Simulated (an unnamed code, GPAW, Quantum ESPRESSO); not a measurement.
# Simulated XPS, UPS and emission spectra of ZnAu, part 8 of 9

Aim: the valence spectrum of ZnAu from He I to hard X-rays, and which orbitals make each feature.

unnamed code, Quantum ESPRESSO 7.5 and GPAW 26.7.0; DFT, PBEsol, plane-wave PAW, default files, scalar-relativistic (the session's first sound run).

So far. Step 6 (Quantum ESPRESSO: self-consistent run): The run ends at a pressure of -2.58 GPa. Step 9 (Quantum ESPRESSO: bands): Of the bands kept, 2 cross the Fermi level on this path.

## (11) GPAW with atomic orbitals

This step: DFT, PBEsol, PAW datasets of GPAW, numerical atomic orbitals (LCAO), scalar-relativistic (GPAW 26.7.0).

An atomic-orbital basis pays off in large cells; this run shows what it costs in accuracy.

The input, run.py:

```python
import json
import numpy as np
from ase import Atoms
from ase.parallel import paropen
from gpaw import GPAW, PW, FermiDirac, Mixer, MixerDif, setup_paths

setup_paths.insert(0, '.')
atoms = Atoms(['Au', 'Zn'],
              cell=[[3.147, 0.0, 0.0], [0.0, 3.147, 0.0], [0.0, 0.0, 3.147]],
              scaled_positions=[[0.0, 0.0, 0.0], [0.5, 0.5, 0.5]],
              pbc=(True, True, True))
params = dict(mode='lcao',
              xc='PBEsol',
              kpts={'size': (12, 12, 12), 'gamma': True},
              occupations=FermiDirac(0.05),
              nbands=-8,
              maxiter=200,
              txt='gs.txt',
              basis='dzp',
              h=0.2)
atoms.calc = calc = GPAW(**params)
atoms.get_potential_energy()
ef = calc.get_fermi_level()
nk, ns = len(calc.get_ibz_k_points()), calc.get_number_of_spins()
out = dict(free=atoms.get_potential_energy(force_consistent=True), ef=ef, nel=calc.get_number_of_electrons(), cell=atoms.cell[:], frac=atoms.get_scaled_positions(wrap=False),
           eig=[[calc.get_eigenvalues(k, s) for k in range(nk)] for s in range(ns)], forces=atoms.get_forces(apply_constraint=False))
dense = calc.fixed_density(kpts={'size': (18, 18, 18), 'gamma': True}, txt='dos.txt')
out['eig_dense'] = [[dense.get_eigenvalues(k, s) for k in range(len(dense.get_ibz_k_points()))] for s in range(ns)]
dos = dense.dos(shift_fermi_level=False)
e = ef + np.arange(-30, 12, 0.05)
out['e'], out['dos'] = e - ef, dos.raw_dos(e, width=0.1)
kpts = [[0.0, 0.0, 0.0], [0.0, 0.033333, 0.0], [0.0, 0.066667, 0.0], [0.0, 0.1, 0.0], ..., [0.5, 0.5, 0.0]]  # list cut here
bands = calc.fixed_density(kpts=kpts, symmetry='off', txt='bands.txt')
out['band_e'] = [[bands.get_eigenvalues(k, s) for k in range(len(kpts))] for s in range(ns)]
with paropen('out.json', 'w') as f:
    json.dump(out, f, default=lambda a: a.tolist())
```

Run with:

```
$ gpaw-setup -f PBEsol Au > setup.log
$ gpaw-setup -f PBEsol Zn > setup.log
$ OMP_NUM_THREADS=1 mpirun -n 4 gpaw python run.py > run.log
```

Numbers of over 12 decimals in the logs are rounded to 6 here.

The log of the run:

```text
__  _  _
 | _ |_)|_||  |
 |__||  | ||/\| - 26.7.0

units:  Angstrom and eV
cores:  4
OpenMP: True

Versions:

Paths:

Git-hashes:

OMP_NUM_THREADS: 1

Environment variables:
  GPAW_CPUPY:          False
  GPAW_DEBUG:          False
  GPAW_MPI_BACKEND:    cgpaw
  GPAW_MPI_OPTIONS:    None
  GPAW_NO_C_EXTENSION: False
  GPAW_NO_GPU_MPI:     False
  GPAW_TRACE:          False
  GPAW_USE_GPUS:       False

Input parameters:
  mode=LCAO(),
  basis={'default': 'dzp'},
  h=0.2,
  kpts=MonkhorstPack(size=(12, 12, 12), gamma=True),
  maxiter=200,
  nbands=-8,
  occupations=Occupations(name='fermi-dirac', width=0.05, fixmagmom=False),
  xc=XC(name='PBEsol')
   .-------.
  /|       |
 * |       |
 | |  Zn   |
 | .-------.
 |/       /
 Au------*

Atoms  # Å, Bohr magnetons
|   | symbol |        x |        y |        z |    initial magnetic moments |
|---|--------|----------|----------|----------|-----------------------------|
| 0 |     Au | 0.000000 | 0.000000 | 0.000000 | ( 0.0000,  0.0000,  0.0000) |
| 1 |     Zn | 1.573500 | 1.573500 | 1.573500 | ( 0.0000,  0.0000,  0.0000) |

Unit cell  # Å
| periodic |        x |        y |        z |  lengths |    angles |
|----------|----------|----------|----------|----------|-----------|
|      yes | 3.147000 | 0.000000 | 0.000000 | 3.147000 | 90.000000 |
|      yes | 0.000000 | 3.147000 | 0.000000 | 3.147000 | 90.000000 |
|      yes | 0.000000 | 0.000000 | 3.147000 | 3.147000 | 90.000000 |

Number of symmetries: 48
Symmetry operations  # r_c * U_cc + t_c -> r_c
|    | kind |            matrix            |
|----|------|------------------------------|
|  0 |  E   |  1, 0, 0,  0, 1, 0,  0, 0, 1 |
|  1 |  σ   |  1, 0, 0,  0, 1, 0,  0, 0,-1 |
|  2 |  σ   |  1, 0, 0,  0, 0, 1,  0, 1, 0 |
|  3 |  C4  |  1, 0, 0,  0, 0, 1,  0,-1, 0 |
|  4 |  C4  |  1, 0, 0,  0, 0,-1,  0, 1, 0 |
|  5 |  σ   |  1, 0, 0,  0, 0,-1,  0,-1, 0 |
|  6 |  σ   |  1, 0, 0,  0,-1, 0,  0, 0, 1 |
|  7 |  C2  |  1, 0, 0,  0,-1, 0,  0, 0,-1 |
|  8 |  σ   |  0, 1, 0,  1, 0, 0,  0, 0, 1 |
|  9 |  C2  |  0, 1, 0,  1, 0, 0,  0, 0,-1 |
| 10 |  C3  |  0, 1, 0,  0, 0, 1,  1, 0, 0 |
| 11 |  S6  |  0, 1, 0,  0, 0, 1, -1, 0, 0 |
| 12 |  S6  |  0, 1, 0,  0, 0,-1,  1, 0, 0 |
| 13 |  C3  |  0, 1, 0,  0, 0,-1, -1, 0, 0 |
| 14 |  C4  |  0, 1, 0, -1, 0, 0,  0, 0, 1 |
| 15 |  S4  |  0, 1, 0, -1, 0, 0,  0, 0,-1 |
| 16 |  C3  |  0, 0, 1,  1, 0, 0,  0, 1, 0 |
| 17 |  S6  |  0, 0, 1,  1, 0, 0,  0,-1, 0 |
| 18 |  σ   |  0, 0, 1,  0, 1, 0,  1, 0, 0 |
| 19 |  C4  |  0, 0, 1,  0, 1, 0, -1, 0, 0 |
| 20 |  C2  |  0, 0, 1,  0,-1, 0,  1, 0, 0 |
| 21 |  S4  |  0, 0, 1,  0,-1, 0, -1, 0, 0 |
| 22 |  S6  |  0, 0, 1, -1, 0, 0,  0, 1, 0 |
| 23 |  C3  |  0, 0, 1, -1, 0, 0,  0,-1, 0 |
| 24 |  S6  |  0, 0,-1,  1, 0, 0,  0, 1, 0 |
| 25 |  C3  |  0, 0,-1,  1, 0, 0,  0,-1, 0 |
| 26 |  C4  |  0, 0,-1,  0, 1, 0,  1, 0, 0 |
| 27 |  σ   |  0, 0,-1,  0, 1, 0, -1, 0, 0 |
| 28 |  S4  |  0, 0,-1,  0,-1, 0,  1, 0, 0 |
| 29 |  C2  |  0, 0,-1,  0,-1, 0, -1, 0, 0 |
| 30 |  C3  |  0, 0,-1, -1, 0, 0,  0, 1, 0 |
| 31 |  S6  |  0, 0,-1, -1, 0, 0,  0,-1, 0 |
| 32 |  C4  |  0,-1, 0,  1, 0, 0,  0, 0, 1 |
| 33 |  S4  |  0,-1, 0,  1, 0, 0,  0, 0,-1 |
| 34 |  S6  |  0,-1, 0,  0, 0, 1,  1, 0, 0 |
| 35 |  C3  |  0,-1, 0,  0, 0, 1, -1, 0, 0 |
| 36 |  C3  |  0,-1, 0,  0, 0,-1,  1, 0, 0 |
| 37 |  S6  |  0,-1, 0,  0, 0,-1, -1, 0, 0 |
| 38 |  σ   |  0,-1, 0, -1, 0, 0,  0, 0, 1 |
| 39 |  C2  |  0,-1, 0, -1, 0, 0,  0, 0,-1 |
| 40 |  σ   | -1, 0, 0,  0, 1, 0,  0, 0, 1 |
| 41 |  C2  | -1, 0, 0,  0, 1, 0,  0, 0,-1 |
| 42 |  C2  | -1, 0, 0,  0, 0, 1,  0, 1, 0 |
| 43 |  S4  | -1, 0, 0,  0, 0, 1,  0,-1, 0 |
| 44 |  S4  | -1, 0, 0,  0, 0,-1,  0, 1, 0 |
| 45 |  C2  | -1, 0, 0,  0, 0,-1,  0,-1, 0 |
| 46 |  C2  | -1, 0, 0,  0,-1, 0,  0, 0, 1 |
| 47 |  i   | -1, 0, 0,  0,-1, 0,  0, 0,-1 |

BZ-sampling:
  Number of BZ points: 1728
  Number of IBZ points: 84

  Monkhorst-Pack size: [12, 12, 12]
  Monkhorst-Pack shift: [0.041667, 0.041667, 0.041667]

K-points  # in reciprocal-cell coordinates
|     |                                coordinates |     weight |
|-----|--------------------------------------------|------------|
|   0 | ( -0.00000000,  -0.00000000,  -0.00000000) | 0.00057870 |
|   1 | (  0.08333333,  -0.00000000,  -0.00000000) | 0.00347222 |
|   2 | (  0.08333333,   0.08333333,  -0.00000000) | 0.00694444 |
|   3 | (  0.08333333,   0.08333333,   0.08333333) | 0.00462963 |
|   4 | (  0.16666667,  -0.00000000,  -0.00000000) | 0.00347222 |
|   5 | (  0.16666667,   0.08333333,  -0.00000000) | 0.01388889 |
|   6 | (  0.16666667,   0.08333333,   0.08333333) | 0.01388889 |
|   7 | (  0.16666667,   0.16666667,  -0.00000000) | 0.00694444 |
|   8 | (  0.16666667,   0.16666667,   0.08333333) | 0.01388889 |
|   9 | (  0.16666667,   0.16666667,   0.16666667) | 0.00462963 |
| ... |                                            |            |
|  83 | (  0.50000000,   0.50000000,   0.50000000) | 0.00057870 |

basis functions: 36
Spin-components: 1 (collinear spins)
Bands:           19
Projectors:      12
Spin-degeneracy: 2
Datatype:        <class 'complex'>

  Storage: CPU
  Wave functions: 919_296 bytes (229_824 per core)

Parallelization:
  kpt:    4
  domain: 1
  band:   1

Density:
  Valence electrons: 23.0
  Components: 1
  Grid points: [16 16 16]
  Charge: 0.0  # |e|

Potential:
  Grid points: [16 16 16]

species:
  Au:
    name:    Gold
    Z:       79.0
    valence: 11
    core:    68
    charge:  0.0  # [|e|]
    compensation charges:
      type: gauss
      rc: 0.42  # [Å]
      lmax: 2
    cutoffs:
      filter: 2.33  # [Å]
      core: 2.81  # [Å]
    projectors
    | kind |    occ | energy [eV] | rcut [Å] |
    |------|--------|-------------|----------|
    |   6s |  1.000 |      -5.766 |    1.323 |
    |   6p |  0.000 |      -0.708 |    1.323 |
    |   5d | 10.000 |      -6.915 |    1.323 |
    |    s |        |      21.446 |    1.323 |
    |    p |        |      26.504 |    1.323 |
    |    d |        |      20.296 |    1.323 |

    LCAO basis set for Au:
      Name: dzp
      File: Au.dzp.basis.gz
      Number of radial functions: 5
      Number of spherical harmonics: 15
        l=0, rc=8.5938 Bohr: 6s-sz confined orbital
        l=2, rc=5.9219 Bohr: 5d-sz confined orbital
        l=0, rc=4.9844 Bohr: 6s-dz split-valence wave
        l=2, rc=3.5156 Bohr: 5d-dz split-valence wave
        l=1, rc=8.5938 Bohr: p-type Gaussian polarization
      Number of RI-basis functions 0

  Zn:
    name:    Zinc
    Z:       30.0
    valence: 12
    core:    18
    charge:  0.0  # [|e|]
    compensation charges:
      type: gauss
      rc: 0.37  # [Å]
      lmax: 2
[...]
| 29 |  C2  |  0, 0,-1,  0,-1, 0, -1, 0, 0 |
| 30 |  C3  |  0, 0,-1, -1, 0, 0,  0, 1, 0 |
| 31 |  S6  |  0, 0,-1, -1, 0, 0,  0,-1, 0 |
| 32 |  C4  |  0,-1, 0,  1, 0, 0,  0, 0, 1 |
| 33 |  S4  |  0,-1, 0,  1, 0, 0,  0, 0,-1 |
| 34 |  S6  |  0,-1, 0,  0, 0, 1,  1, 0, 0 |
| 35 |  C3  |  0,-1, 0,  0, 0, 1, -1, 0, 0 |
| 36 |  C3  |  0,-1, 0,  0, 0,-1,  1, 0, 0 |
| 37 |  S6  |  0,-1, 0,  0, 0,-1, -1, 0, 0 |
| 38 |  σ   |  0,-1, 0, -1, 0, 0,  0, 0, 1 |
| 39 |  C2  |  0,-1, 0, -1, 0, 0,  0, 0,-1 |
| 40 |  σ   | -1, 0, 0,  0, 1, 0,  0, 0, 1 |
| 41 |  C2  | -1, 0, 0,  0, 1, 0,  0, 0,-1 |
| 42 |  C2  | -1, 0, 0,  0, 0, 1,  0, 1, 0 |
| 43 |  S4  | -1, 0, 0,  0, 0, 1,  0,-1, 0 |
| 44 |  S4  | -1, 0, 0,  0, 0,-1,  0, 1, 0 |
| 45 |  C2  | -1, 0, 0,  0, 0,-1,  0,-1, 0 |
| 46 |  C2  | -1, 0, 0,  0,-1, 0,  0, 0, 1 |
| 47 |  i   | -1, 0, 0,  0,-1, 0,  0, 0,-1 |

BZ-sampling:
  Number of BZ points: 1728
  Number of IBZ points: 84

  Monkhorst-Pack size: [12, 12, 12]
  Monkhorst-Pack shift: [0.041667, 0.041667, 0.041667]

K-points  # in reciprocal-cell coordinates
|     |                                coordinates |     weight |
|-----|--------------------------------------------|------------|
|   0 | ( -0.00000000,  -0.00000000,  -0.00000000) | 0.00057870 |
|   1 | (  0.08333333,  -0.00000000,  -0.00000000) | 0.00347222 |
|   2 | (  0.08333333,   0.08333333,  -0.00000000) | 0.00694444 |
|   3 | (  0.08333333,   0.08333333,   0.08333333) | 0.00462963 |
|   4 | (  0.16666667,  -0.00000000,  -0.00000000) | 0.00347222 |
|   5 | (  0.16666667,   0.08333333,  -0.00000000) | 0.01388889 |
|   6 | (  0.16666667,   0.08333333,   0.08333333) | 0.01388889 |
|   7 | (  0.16666667,   0.16666667,  -0.00000000) | 0.00694444 |
|   8 | (  0.16666667,   0.16666667,   0.08333333) | 0.01388889 |
|   9 | (  0.16666667,   0.16666667,   0.16666667) | 0.00462963 |
| ... |                                            |            |
|  83 | (  0.50000000,   0.50000000,   0.50000000) | 0.00057870 |

basis functions: 36
Spin-components: 1 (collinear spins)
Bands:           19
Projectors:      12
Spin-degeneracy: 2
Datatype:        <class 'complex'>

  Storage: CPU
  Wave functions: 919_296 bytes (229_824 per core)

Parallelization:
  kpt:    4
  domain: 1
  band:   1

Density:
  Valence electrons: 23.0
  Components: 1
  Grid points: [16 16 16]
  Charge: 0.0  # |e|

Potential:
  Grid points: [16 16 16]

species:
  Au:
    name:    Gold
    Z:       79.0
    valence: 11
    core:    68
    charge:  0.0  # [|e|]
    compensation charges:
      type: gauss
      rc: 0.42  # [Å]
      lmax: 2
    cutoffs:
      filter: 2.33  # [Å]
      core: 2.81  # [Å]
    projectors
    | kind |    occ | energy [eV] | rcut [Å] |
    |------|--------|-------------|----------|
    |   6s |  1.000 |      -5.766 |    1.323 |
    |   6p |  0.000 |      -0.708 |    1.323 |
    |   5d | 10.000 |      -6.915 |    1.323 |
    |    s |        |      21.446 |    1.323 |
    |    p |        |      26.504 |    1.323 |
    |    d |        |      20.296 |    1.323 |

    LCAO basis set for Au:
      Name: dzp
      File: Au.dzp.basis.gz
      Number of radial functions: 5
      Number of spherical harmonics: 15
        l=0, rc=8.5938 Bohr: 6s-sz confined orbital
        l=2, rc=5.9219 Bohr: 5d-sz confined orbital
        l=0, rc=4.9844 Bohr: 6s-dz split-valence wave
        l=2, rc=3.5156 Bohr: 5d-dz split-valence wave
        l=1, rc=8.5938 Bohr: p-type Gaussian polarization
      Number of RI-basis functions 0

  Zn:
    name:    Zinc
    Z:       30.0
    valence: 12
    core:    18
    charge:  0.0  # [|e|]
    compensation charges:
      type: gauss
      rc: 0.37  # [Å]
      lmax: 2
    cutoffs:
      filter: 2.14  # [Å]
      core: 2.28  # [Å]
    projectors
    | kind |    occ | energy [eV] | rcut [Å] |
    |------|--------|-------------|----------|
    |   4s |  2.000 |      -5.996 |    1.286 |
    |   4p |  0.000 |      -1.076 |    1.270 |
    |   3d | 10.000 |     -10.170 |    1.180 |
    |    s |        |      21.215 |    1.286 |
    |    p |        |      26.135 |    1.270 |
    |    d |        |      17.041 |    1.180 |

    LCAO basis set for Zn:
      Name: dzp
      File: Zn.dzp.basis.gz
      Number of radial functions: 7
      Number of spherical harmonics: 21
        l=0, rc=8.1562 Bohr: 4s-sz confined orbital
        l=1, rc=12.4062 Bohr: 4p-sz confined orbital
        l=2, rc=4.3594 Bohr: 3d-sz confined orbital
        l=0, rc=4.7188 Bohr: 4s-dz split-valence wave
        l=1, rc=7.4844 Bohr: 4p-dz split-valence wave
        l=2, rc=2.8125 Bohr: 3d-dz split-valence wave
        l=1, rc=8.1562 Bohr: p-type Gaussian polarization
      Number of RI-basis functions 0

Reference energy: -565278.401332  # eV

eigensolver:
  <gpaw.new.lcao.eigensolver.LCAOEigensolver object at 0x4d5836c11df0>
density mixing:
  MSR1-Mixer
  Pratt-step length: 0.05
  Maximum mixing coefficient: 0.75
  Old densities: 10
  SVD Regularization: 0.005
  Good broyden scale: 1.0
  Trust region scale: 1.0
  Backstep threshold: 4.0
  History deletion threshold: 6.0
  Fourier metric: weight=20.0, sigma=0.015

occupation numbers:
  Fermi-Dirac:
    width: 0.0500  # eV

FastPoissonSolver using
    Stencil: 6*3+1=19 point O(h^6) finite-difference Laplacian
    FFT axes: [np.int64(0), np.int64(1), np.int64(2)]
    FST axes: []

xc functional:
  name: PBEsol with 2 nearest neighbor stencil
interpolation: tri-quintic # 5. degree polynomial

convergence criteria:
- Maximum [total energy] change in last 3 cyles: 0.0005 eV / valence electron
- Maximum integral of absolute [dens]ity change: 0.0001 electrons / valence electron
- Maximum integral of absolute [eigenst]ate change: 4e-08 eV^2 / valence electron
maximum number of iterations: 200

SCF iterations
|iter     |      energy | eigst |  dens |
|---------|-------------|-------|-------|
|iter:   1|   -6.452785 |      c|       |
|iter:   2|   -6.207488 |      c| -1.07 |
|iter:   3|   -5.441039 |      c| -1.12 |
|iter:   4|   -5.430064 |      c| -1.81 |
|iter:   5|   -5.429171 |      c| -2.25 |
|iter:   6|   -5.429140c|      c| -3.07 |
|iter:   7|   -5.429145c|      c| -3.42 |
|iter:   8|   -5.429145c|      c| -4.20c|

Converged in 8 steps
Energy contributions relative to reference atoms: (reference = -565278.401332)

Energy contributions:
  Kinetic:         -26.055801
  Coulomb:          25.763144
  Zero:              0.119323
  External:          0.000000
  Xc:               -5.254046
  Entropy:          -0.003529
  Spinorbit:         0.000000
  ----------------------------
  Free energy:      -5.430910
  Extrapolated:     -5.429145

dipole moment: (-10.958586, -10.958586, -10.958586)  # |e|*Ang

Fermi level: 9.047
Eigenvalues  # (at kpt = [-0.000, -0.000, -0.000])
| band index |      eig [eV] | occ [0-2] |
|------------|---------------|-----------|
|          0 |        -1.718 |     2.000 |
|        ... |               |           |
|          3 |         1.555 |     2.000 |
|          4 |         1.555 |     2.000 |
|          5 |         1.555 |     2.000 |
|          6 |         3.468 |     2.000 |
|          7 |         3.468 |     2.000 |
|          8 |         5.138 |     2.000 |
|          9 |         5.138 |     2.000 |
|         10 |         5.138 |     2.000 |
|         11 |        14.203 |     0.000 |
|         12 |        14.203 |     0.000 |
|         13 |        14.203 |     0.000 |
|         14 |        17.856 |     0.000 |
|         15 |        22.432 |     0.000 |
|         16 |        22.432 |     0.000 |
|         17 |        32.969 |     0.000 |
|         18 |        32.969 |     0.000 |

No gap
No difference between direct/indirect transitions

Forces  # eV/Ang
|        x |       y |       z |
|----------|---------|---------|
|  0.00000 | 0.00000 | 0.00000 |  # Au   0
| -0.00000 | 0.00000 | 0.00000 |  # Zn   1

```

Numbers from this step:

```yaml
free_energy: -5.431 eV
fermi_energy: 9.047 eV
dos_at_the_fermi_level: 0.326 states/eV/cell
```

(Continued in part 9 of 9.)

[Logs are printed without paths, hosts, clocks, repeated set-up lines and the standing remarks that a program may print on its own settings, such as how far it seeks lower states.]

[Hosts, paths, dates, database ids (printed as entryN), source tags and the programs' standing remarks are cut or masked in the printed files.]

[Maps of the electrostatic potential energy from the unnamed code leave out the sawtooth potential of an applied field or a dipole correction, so their vacuum need not be flat; work functions include it.]

[Peak lists hold at most the 14 tallest peaks of each spectrum; further lines can be left out.]
